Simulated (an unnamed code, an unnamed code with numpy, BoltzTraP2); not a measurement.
# LaN: band edges, effective masses and transport, part 2 of 2

Aim: where do the bands of LaN have their extrema, how heavy are electrons and holes, and what Seebeck coefficient follows?

unnamed code; DFT LDA, scalar-relativistic, plane waves, PAW.

So far, gap on the ground-state mesh (eV): step 2 (a first look on a coarse mesh) 0.978; step 3 (relaxation) 0.926; step 5 (band mesh and path) 0.926; step 8 (curvature at the band edges) 0.926.

### 9. Boltzmann transport at constant relaxation time

The bands are interpolated by star functions and summed on a fine mesh. With rigid bands and one relaxation time τ, the Seebeck coefficient is free of τ and the conductivities scale with it.

This step: DFT LDA, scalar-relativistic, plane waves, PAW (unnamed code with numpy post-processing).

Numbers from this step:

| Quantity | Value |
| --- | --- |
| hole density-of-states mass at 300 K | 2.71 m_e, all valleys |
| electron density-of-states mass at 300 K | 0.429 m_e, all valleys; rough where light |
| gap used | 0.9263 eV |

Rigid bands, constant relaxation time; rows that the mesh does not resolve are left out; y agrees with x. Transport, by row, the first 40 of 48 rows:

| T (K) | doping (cm^-3, + holes) | mu - E_VBM (eV) | S x (uV/K) | S z (uV/K) | sigma/tau x (1/(Ω m s)) | sigma/tau z (1/(Ω m s)) | kappa_e/tau x (W/(m K s)) | kappa_e/tau z (W/(m K s)) | S² sigma/tau x (W/(m K² s)) | S² sigma/tau z (W/(m K² s)) | R_H, B along z (cm³/C) | Lorenz number (1e-8 V²/K²) | conductivity mass (m_e) | minority/majority carriers | mean S with tau ~ 1/DOS (uV/K) |
| --- | --- | --- | --- | --- | --- | --- | --- | --- | --- | --- | --- | --- | --- | --- | --- |
| 300 | -1.00e21 | 1.366 | -63.9 | -76.5 | 4.18e19 | 3.71e19 | 3.05e14 | 2.93e14 | 1.71e11 | 2.17e11 | -0.00681 | 2.5 | 0.7 | 1.30e-24 | 30.2 |
| 300 | -3.00e20 | 1.246 | -51.2 | -43.8 | 1.53e19 | 1.41e19 | 1.31e14 | 1.20e14 | 4.00e10 | 2.70e10 | -0.0209 | 2.85 | 0.568 | 4.40e-22 | 19.4 |
| 300 | -1.00e20 | 1.095 | -62.9 | -58.6 | 5.68e18 | 5.70e18 | 3.95e13 | 3.93e13 | 2.24e10 | 1.96e10 | -0.0625 | 2.31 | 0.496 | 4.50e-19 | -32.3 |
| 300 | -3.00e19 | 0.9986 | -121.8 | -116.6 | 1.79e18 | 1.91e18 | 1.13e13 | 1.18e13 | 2.66e10 | 2.60e10 | -0.208 | 2.08 | 0.462 | 6.20e-17 | -82.6 |
| 300 | -1.00e19 | 0.9477 | -197.6 | -192.3 | 6.07e17 | 6.64e17 | 3.59e12 | 3.80e12 | 2.37e10 | 2.45e10 | -0.625 | 1.95 | 0.45 | 1.30e-15 | -151.2 |
| 300 | -3.00e18 | 0.908 | -293.6 | -288.1 | 1.83e17 | 2.02e17 | 1.05e12 | 1.12e12 | 1.58e10 | 1.68e10 | -2.09 | 1.88 | 0.446 | 2.10e-14 | -243.5 |
| 300 | -1.00e18 | 0.8771 | -385.9 | -380.4 | 6.11e16 | 6.79e16 | 3.46e11 | 3.70e11 | 9.10e9 | 9.82e9 | -6.27 | 1.86 | 0.445 | 2.10e-13 | -334.6 |
| 300 | -1.00e17 | 0.8164 | -583.2 | -577.7 | 6.12e15 | 6.80e15 | 3.45e10 | 3.69e10 | 2.08e9 | 2.27e9 | -62.7 | 1.85 | 0.444 | 2.20e-11 | -531.3 |
| 300 | 1.00e17 | 0.1814 | 822 | 800.2 | 1.79e15 | 2.33e15 | 9.73e9 | 1.21e10 | 1.21e9 | 1.49e9 | 61.9 | 1.78 | 1.43 | 2.20e-11 | 787 |
| 300 | 1.00e18 | 0.1218 | 623.6 | 601.8 | 1.79e16 | 2.33e16 | 9.74e10 | 1.21e11 | 6.96e9 | 8.43e9 | 6.19 | 1.78 | 1.43 | 2.20e-13 | 588.6 |
| 300 | 3.00e18 | 0.0932 | 528.9 | 507.3 | 5.38e16 | 6.98e16 | 2.93e11 | 3.63e11 | 1.50e10 | 1.80e10 | 2.06 | 1.78 | 1.43 | 2.40e-14 | 494.1 |
| 300 | 1.00e19 | 0.0614 | 425.3 | 403.9 | 1.80e17 | 2.32e17 | 9.82e11 | 1.21e12 | 3.25e10 | 3.79e10 | 0.619 | 1.79 | 1.43 | 2.10e-15 | 390.8 |
| 300 | 3.00e19 | 0.0311 | 331 | 310.4 | 5.46e17 | 6.96e17 | 3.00e12 | 3.69e12 | 5.98e10 | 6.70e10 | 0.206 | 1.81 | 1.42 | 2.20e-16 | 297.5 |
| 300 | 1.00e20 | -0.0067 | 228.7 | 211 | 1.88e18 | 2.30e18 | 1.06e13 | 1.28e13 | 9.84e10 | 1.02e11 | 0.0611 | 1.86 | 1.39 | 1.50e-17 | 198.3 |
| 300 | 3.00e20 | -0.0549 | 140 | 128.9 | 6.08e18 | 6.87e18 | 3.62e13 | 4.15e13 | 1.19e11 | 1.14e11 | 0.0199 | 2 | 1.33 | 7.70e-19 | 116 |
| 300 | 1.00e21 | -0.1554 | 63.3 | 59.8 | 2.25e19 | 2.34e19 | 1.51e14 | 1.56e14 | 9.03e10 | 8.36e10 | 0.00562 | 2.23 | 1.24 | 4.70e-21 | 46.3 |
| 600 | -1.00e21 | 1.336 | -104.1 | -125.2 | 3.78e19 | 3.63e19 | 5.20e14 | 6.02e14 | 4.09e11 | 5.69e11 | -0.00713 | 2.45 | 0.756 | 1.60e-12 | 44.7 |
| 600 | -3.00e20 | 1.205 | -114.1 | -114.6 | 1.43e19 | 1.34e19 | 2.62e14 | 2.78e14 | 1.86e11 | 1.77e11 | -0.0219 | 3.18 | 0.602 | 7.00e-11 | -0.1 |
| 600 | -1.00e20 | 1.074 | -134 | -127.7 | 5.43e18 | 5.37e18 | 8.77e13 | 8.84e13 | 9.75e10 | 8.76e10 | -0.0634 | 2.71 | 0.521 | 2.60e-9 | -64.6 |
| 600 | -3.00e19 | 0.9671 | -206.3 | -198.7 | 1.71e18 | 1.76e18 | 2.39e13 | 2.41e13 | 7.30e10 | 6.96e10 | -0.21 | 2.31 | 0.488 | 6.90e-8 | -144.1 |
| 600 | -1.00e19 | 0.8953 | -291.4 | -283.5 | 5.80e17 | 6.06e17 | 7.68e12 | 7.76e12 | 4.92e10 | 4.87e10 | -0.629 | 2.18 | 0.479 | 8.30e-7 | -228.9 |
| 600 | -3.00e18 | 0.8275 | -391.7 | -383.7 | 1.75e17 | 1.84e17 | 2.27e12 | 2.30e12 | 2.68e10 | 2.71e10 | -2.1 | 2.14 | 0.475 | 1.00e-5 | -328.7 |
| 600 | -1.00e18 | 0.7691 | -485.3 | -477.3 | 5.84e16 | 6.15e16 | 7.58e11 | 7.67e11 | 1.37e10 | 1.40e10 | -6.29 | 2.13 | 0.474 | 9.50e-5 | -422.2 |
| 600 | -1.00e17 | 0.6498 | -675.9 | -667.6 | 5.92e15 | 6.24e15 | 1.22e11 | 1.27e11 | 2.70e9 | 2.78e9 | -61.8 | 3.42 | 0.472 | 0.0095 | -618.7 |
| 600 | 1.00e17 | 0.409 | 840.9 | 830.9 | 2.12e15 | 2.38e15 | 1.50e11 | 1.57e11 | 1.50e9 | 1.65e9 | 50.4 | 11.5 | 1.29 | 0.0095 | 417.7 |
| 600 | 1.00e18 | 0.2904 | 695.1 | 681.3 | 2.04e16 | 2.30e16 | 2.27e11 | 2.50e11 | 9.86e9 | 1.07e10 | 5.85 | 1.84 | 1.32 | 9.70e-5 | 655.6 |
| 600 | 3.00e18 | 0.2334 | 601 | 587.2 | 6.12e16 | 6.90e16 | 6.45e11 | 7.13e11 | 2.21e10 | 2.38e10 | 1.95 | 1.74 | 1.32 | 1.10e-5 | 566.1 |
| 600 | 1.00e19 | 0.1706 | 497.3 | 483.6 | 2.04e17 | 2.30e17 | 2.14e12 | 2.37e12 | 5.05e10 | 5.38e10 | 0.585 | 1.74 | 1.32 | 9.50e-7 | 463.1 |
| 600 | 3.00e19 | 0.1123 | 402.8 | 389.4 | 6.15e17 | 6.90e17 | 6.47e12 | 7.13e12 | 9.98e10 | 1.05e11 | 0.195 | 1.74 | 1.32 | 1.00e-7 | 368.9 |
| 600 | 1.00e20 | 0.0447 | 299.6 | 287.2 | 2.07e18 | 2.30e18 | 2.21e13 | 2.41e13 | 1.86e11 | 1.90e11 | 0.058 | 1.76 | 1.31 | 8.40e-9 | 266.5 |
| 600 | 3.00e20 | -0.0277 | 206.9 | 196.9 | 6.40e18 | 6.89e18 | 7.02e13 | 7.51e13 | 2.74e11 | 2.67e11 | 0.019 | 1.83 | 1.29 | 6.90e-10 | 175.5 |
| 600 | 1.00e21 | -0.1448 | 113.9 | 107.4 | 2.24e19 | 2.28e19 | 2.68e14 | 2.76e14 | 2.90e11 | 2.63e11 | 0.00539 | 2.01 | 1.25 | 2.10e-11 | 83.7 |
| 900 | -1.00e21 | 1.294 | -133.6 | -163.5 | 3.32e19 | 3.47e19 | 6.28e14 | 8.12e14 | 5.92e11 | 9.26e11 | -0.00769 | 2.28 | 0.837 | 2.70e-8 | 24.7 |
| 900 | -3.00e20 | 1.148 | -170.4 | -185.3 | 1.26e19 | 1.24e19 | 3.11e14 | 3.82e14 | 3.64e11 | 4.27e11 | -0.0237 | 2.98 | 0.676 | 5.90e-7 | -33 |
| 900 | -1.00e20 | 1.022 | -214.6 | -219.1 | 4.77e18 | 4.76e18 | 1.23e14 | 1.46e14 | 2.20e11 | 2.28e11 | -0.068 | 3.05 | 0.591 | 8.90e-6 | -103.4 |
| 900 | -3.00e19 | 0.9044 | -293.3 | -293.3 | 1.52e18 | 1.54e18 | 3.82e13 | 4.43e13 | 1.31e11 | 1.32e11 | -0.222 | 2.93 | 0.555 | 1.40e-4 | -193.2 |
| 900 | -1.00e19 | 0.8108 | -379.3 | -377.9 | 5.16e17 | 5.26e17 | 1.33e13 | 1.53e13 | 7.43e10 | 7.51e10 | -0.661 | 2.98 | 0.543 | 0.0014 | -282.8 |
| 900 | -3.00e18 | 0.7154 | -470.6 | -468.5 | 1.59e17 | 1.62e17 | 5.81e12 | 6.51e12 | 3.52e10 | 3.56e10 | -2.14 | 4.2 | 0.536 | 0.015 | -382.6 |
| 900 | -1.00e18 | 0.6374 | -499.4 | -495.1 | 6.13e16 | 6.27e16 | 6.56e12 | 7.05e12 | 1.53e10 | 1.54e10 | -5.27 | 12.1 | - | 0.11 | -462 |
| 900 | -1.00e17 | 0.5629 | -293.5 | -281.6 | 2.96e16 | 3.06e16 | 1.12e13 | 1.18e13 | 2.55e9 | 2.42e9 | -7.91 | 42.5 | - | 0.77 | -506.9 |

Mean of the diagonal. Table of Seebeck coefficient by p-type doping:

| p-type doping (cm^-3) | 300 K (μV/K) | 600 K (μV/K) | 900 K (μV/K) |
| --- | --- | --- | --- |
| 1.0e17 | 815 | 838 | -152 |
| 1.0e18 | 616 | 690 | 407 |
| 3.0e18 | 522 | 596 | 586 |
| 1.0e19 | 418 | 493 | 532 |
| 3.0e19 | 324 | 398 | 442 |
| 1.0e20 | 223 | 295 | 339 |
| 3.0e20 | 136 | 204 | 246 |
| 1.0e21 | 62.2 | 112 | 150 |

The density of states has structure finer than the step of the table below, so its rows give means over 0.1 eV, whole bins alone (the curve runs from -1.5 to 2.42 eV). Peaks (eV: height): -1.34: 6.18, 1.86: 4.67, 2.20: 4.28.

Table of density of states by energy, zero at the valence-band maximum; means over each step:

| energy (eV) | density of states (states/eV/cell) |
| --- | --- |
| -1.4 | 5.44 |
| -1.3 | 5.81 |
| -1.2 | 4.33 |
| -1.1 | 3.75 |
| -1.0 | 3.56 |
| -0.9 | 3.44 |
| -0.8 | 2.32 |
| -0.7 | 1.95 |
| -0.6 | 1.75 |
| -0.5 | 1.62 |
| -0.4 | 1.32 |
| -0.3 | 0.968 |
| -0.2 | 0.757 |
| -0.1 | 0.587 |
| 0.0 | 0.192 |
| 0.1 | 0 |
| 0.2 | 0 |
| 0.3 | 0 |
| 0.4 | 0 |
| 0.5 | 0 |
| 0.6 | 0 |
| 0.7 | 0 |
| 0.8 | 0 |
| 0.9 | 0.00410 |
| 1.0 | 0.0446 |
| 1.1 | 0.0773 |
| 1.2 | 0.109 |
| 1.3 | 0.352 |
| 1.4 | 1.31 |
| 1.5 | 2.15 |
| 1.6 | 2.84 |
| 1.7 | 3.05 |
| 1.8 | 3.82 |
| 1.9 | 3.91 |
| 2.0 | 3.75 |
| 2.1 | 4.05 |
| 2.2 | 4.13 |
| 2.3 | 4.06 |

The hot, lightly doped rows show conduction by both carriers. Its onset is set by the gap, which a semilocal level does not get right.

Settings: bands on 18×18×10 points, 1439 star functions (5 a point), sums on 105×105×63; no shift of the gap.

The thermal density-of-states mass of electrons, 0.43 mₑ, agrees with 0.42 mₑ from the curvature and the valley count.

### 10. BoltzTraP2

BoltzTraP2 reads the same dense bands, as an independent check.

This step: DFT LDA, scalar-relativistic, plane waves, PAW; rigid bands, constant relaxation time (BoltzTraP2 26.3.1).

On the command line:

```sh
$ btp2 -vv -n 2 interpolate -m 5 -e -0.1 -E 0.1 boltztrap.boltztrap
$ btp2 -vv -n 2 integrate interpolation.bt2 250:800:250
```

The job ended after 3.9 s (2 threads of Intel Xeon 6975P-C (Granite Rapids), shared host; peak memory 0.58 GiB).

Resolved: 1.6 or more steps of the interpolation mesh to the thermal or Fermi wavevector, and some 400 points in the thermal shell; interpolated between the rows of .condtens and .halltens to the stated doping; y agrees with x. Transport, by row:

| T (K) | doping (cm^-3, + holes) | mu - E_VBM (eV) | S x (uV/K) | S z (uV/K) | sigma/tau x (1/(Ω m s)) | sigma/tau z (1/(Ω m s)) | kappa_e/tau x (W/(m K s)) | kappa_e/tau z (W/(m K s)) | R_H xyz, B along z (cm³/C) | resolved by the mesh |
| --- | --- | --- | --- | --- | --- | --- | --- | --- | --- | --- |
| 250 | -1.00e21 | 1.369 | -53.5 | -66.5 | 4.29e19 | 3.65e19 | 2.55e14 | 2.48e14 | -0.00667 | yes |
| 250 | -3.00e20 | 1.25 | -47 | -30.2 | 1.57e19 | 1.45e19 | 1.04e14 | 9.80e13 | -0.0204 | no |
| 250 | -1.00e20 | 1.097 | -47.5 | -49.2 | 5.80e18 | 5.67e18 | 3.13e13 | 3.27e13 | -0.0614 | no |
| 250 | -3.00e19 | 1.001 | -102.8 | -96.4 | 1.83e18 | 2.00e18 | 9.31e12 | 9.81e12 | -0.205 | no |
| 250 | -1.00e19 | 0.9537 | -176.5 | -179 | 6.18e17 | 6.72e17 | 3.08e12 | 3.18e12 | -0.617 | no |
| 250 | -1.00e18 | 0.8923 | -359.6 | -357.6 | 6.37e16 | 6.98e16 | 2.98e11 | 3.31e11 | -6.05 | no |
| 250 | 1.00e18 | 0.0958 | 603.9 | 584 | 1.75e16 | 2.32e16 | 8.01e10 | 9.90e10 | 6.16 | yes |
| 250 | 1.00e19 | 0.0453 | 405.7 | 386.2 | 1.76e17 | 2.32e17 | 8.10e11 | 9.98e11 | 0.615 | yes |
| 250 | 3.00e19 | 0.0196 | 311.6 | 292.8 | 5.37e17 | 6.98e17 | 2.48e12 | 3.04e12 | 0.204 | yes |
| 250 | 1.00e20 | -0.0135 | 210.2 | 193.3 | 1.86e18 | 2.33e18 | 8.86e12 | 1.06e13 | 0.0607 | yes |
| 250 | 3.00e20 | -0.0577 | 123.6 | 112.2 | 6.09e18 | 6.93e18 | 3.05e13 | 3.51e13 | 0.0198 | yes |
| 250 | 1.00e21 | -0.1563 | 53.2 | 51.8 | 2.25e19 | 2.34e19 | 1.29e14 | 1.32e14 | 0.00566 | yes |
| 500 | -1.00e21 | 1.348 | -92.4 | -110.1 | 3.93e19 | 3.67e19 | 4.64e14 | 5.09e14 | -0.00698 | yes |
| 500 | -3.00e20 | 1.221 | -95.2 | -89.5 | 1.48e19 | 1.40e19 | 2.24e14 | 2.26e14 | -0.0214 | yes |
| 500 | -1.00e20 | 1.084 | -107.3 | -102 | 5.49e18 | 5.49e18 | 6.99e13 | 6.92e13 | -0.0635 | yes |
| 500 | -3.00e19 | 0.9804 | -177.6 | -170.3 | 1.74e18 | 1.83e18 | 1.87e13 | 1.89e13 | -0.21 | no |
| 500 | -1.00e19 | 0.916 | -261.5 | -255.4 | 5.93e17 | 6.31e17 | 5.99e12 | 6.02e12 | -0.625 | yes |
| 500 | -1.00e18 | 0.8087 | -454.5 | -448.9 | 5.99e16 | 6.41e16 | 5.87e11 | 5.91e11 | -6.22 | yes |
| 500 | 1.00e18 | 0.2313 | 676 | 661.7 | 2.00e16 | 2.32e16 | 1.75e11 | 1.96e11 | 5.91 | yes |
| 500 | 1.00e19 | 0.1313 | 477.7 | 463.6 | 2.01e17 | 2.32e17 | 1.76e12 | 1.97e12 | 0.591 | yes |
| 500 | 3.00e19 | 0.0824 | 383.2 | 369.4 | 6.06e17 | 6.94e17 | 5.33e12 | 5.95e12 | 0.197 | yes |
| 500 | 1.00e20 | 0.0248 | 280.2 | 267.5 | 2.05e18 | 2.31e18 | 1.83e13 | 2.03e13 | 0.0586 | yes |
| 500 | 3.00e20 | -0.039 | 188.1 | 178.1 | 6.36e18 | 6.93e18 | 5.92e13 | 6.39e13 | 0.0192 | yes |
| 500 | 1.00e21 | -0.1495 | 98.5 | 92.8 | 2.24e19 | 2.30e19 | 2.33e14 | 2.35e14 | 0.00549 | yes |
| 750 | -1.00e21 | 1.316 | -119.2 | -144.9 | 3.55e19 | 3.57e19 | 5.84e14 | 7.28e14 | -0.00738 | yes |
| 750 | -3.00e20 | 1.178 | -144.4 | -151 | 1.35e19 | 1.31e19 | 2.95e14 | 3.41e14 | -0.0227 | yes |
| 750 | -1.00e20 | 1.052 | -175.2 | -172.7 | 5.11e18 | 5.09e18 | 1.11e14 | 1.21e14 | -0.0656 | yes |
| 750 | -3.00e19 | 0.9403 | -248.8 | -243.1 | 1.63e18 | 1.66e18 | 3.23e13 | 3.46e13 | -0.215 | yes |
| 750 | -1.00e19 | 0.8577 | -334.3 | -328.1 | 5.53e17 | 5.71e17 | 1.06e13 | 1.12e13 | -0.641 | yes |
| 750 | -1.00e18 | 0.7037 | -523.6 | -517.2 | 5.63e16 | 5.84e16 | 1.35e12 | 1.43e12 | -6.31 | yes |
| 750 | 1.00e18 | 0.3813 | 687.6 | 678.7 | 2.16e16 | 2.35e16 | 1.07e12 | 1.11e12 | 5.11 | yes |
| 750 | 1.00e19 | 0.2323 | 519.6 | 509.1 | 2.11e17 | 2.29e17 | 2.78e12 | 3.05e12 | 0.563 | yes |
| 750 | 3.00e19 | 0.1599 | 425.3 | 415 | 6.34e17 | 6.88e17 | 8.16e12 | 8.98e12 | 0.188 | yes |
| 750 | 1.00e20 | 0.0772 | 322.1 | 312.4 | 2.13e18 | 2.29e18 | 2.76e13 | 3.03e13 | 0.056 | yes |
| 750 | 3.00e20 | -0.008 | 229 | 220.9 | 6.48e18 | 6.85e18 | 8.63e13 | 9.40e13 | 0.0184 | yes |
| 750 | 1.00e21 | -0.1355 | 133.5 | 129 | 2.21e19 | 2.25e19 | 3.17e14 | 3.45e14 | 0.00522 | yes |

### 11. Another input tried

In this try the input is made faulty on purpose, to show what that does.

An input tried on the way.

This step: DFT LDA, scalar-relativistic, plane waves, PAW (unnamed code).

Input file input.yaml:

```yaml
crystal:
  lattice:
    - [4.1008591589, -2.862e-07, 0.0]
    - [-2.0504293316, 3.5514483521, 0.0]
    - [0.0, 0.0, 5.7199832041]
  atoms:
    - { symbol: La, position: [0.3333333333, 0.6666666667, 0.9927336535] }
    - { symbol: La, position: [0.6666666667, 0.3333333333, 0.4927336535] }
    - { symbol: "N", position: [0.3333333333, 0.6666666667, 0.4172663465] }
    - { symbol: "N", position: [0.6666666667, 0.3333333333, 0.9172663465] }
kpoints:
  mp_grid: { grid: [10, 10, 6] }
hamiltonian:
  xc: lda
scf:
  occupations: { method: fixed }
output:
  forces: true
  stress: true
  eigenvalues: true
phonons:
  method: dfpt
  electron_phonon_deformation_potentials: {}
```

On the command line:

```sh
$ dft run input.yaml --threads 2 --pin off --max-ram 5120MiB --backend cpu --events-out ev --progress --plain --runs-dir out
```

The job ended after 0.02 s (2 threads; peak memory 0.031 GiB).

The input was rejected at the start.

The program's message: “Error: YAML parse error: error: line 23 column 43: missing field `window_half_width`
  --> <input>:23:43
   |
21 | phonons:
22 |   method: dfpt
23 |   electron_phonon_deformation_potentials: {}
   | …”

The fault put into the input: the export lacks its energy window, which has no default.

### 12. Outcome

```json
{"gap": "0.926 eV, indirect", "valence-band maximum": "K", "conduction-band minimum": "Γ", "electron masses (mₑ)": "0.391, 0.443, 0.443", "hole masses (mₑ)": "1.21, 3.47, 3.5", "hole valleys": "2", "Seebeck coefficient at 300 K, n-type 1e19 cm⁻³ (x, y, z)": "-198, -198, -192 µV/K", "Seebeck coefficient at 300 K, p-type 1e19 cm⁻³ (x, y, z)": "425, 425, 404 µV/K"}
```

**Reading.** LaN has an indirect gap of 0.93 eV at this level, from K to Γ, with conductivity masses of 0.42 mₑ (from the curvature) for electrons and 2.1 mₑ for holes. The conduction valley is nearly isotropic. At 1e20 cm⁻³ and 300 K the power factor over τ is larger for holes, by a factor of 4.6; equal relaxation times are assumed, which favours heavy bands. At low doping and high temperature, carriers excited across this gap cut the Seebeck coefficient and raise the Lorenz number. Between 1e17 and 1e18 cm⁻³ the Seebeck coefficient of holes falls by 198 µV/K, the (k/e) ln 10 = 198 µV/K a decade of a non-degenerate gas. Semilocal functionals usually give gaps that are too small, and light masses that are too light along with them. Spin–orbit coupling is left out, which can shift and split bands of the heavier elements. Heavy hole masses rest on level differences of a few meV, which the changing plane-wave count disturbs at this cutoff; they can be off by a quarter.

[Launcher and loader lines and one remark on files are left out of these logs.]

[Logs are printed without paths, hosts, clocks, repeated set-up lines and the standing remarks that a program may print on its own settings, such as how far it seeks lower states.]

[Hosts, paths, dates, database ids (printed as entryN), source tags and the programs' standing remarks are cut or masked in the printed files.]
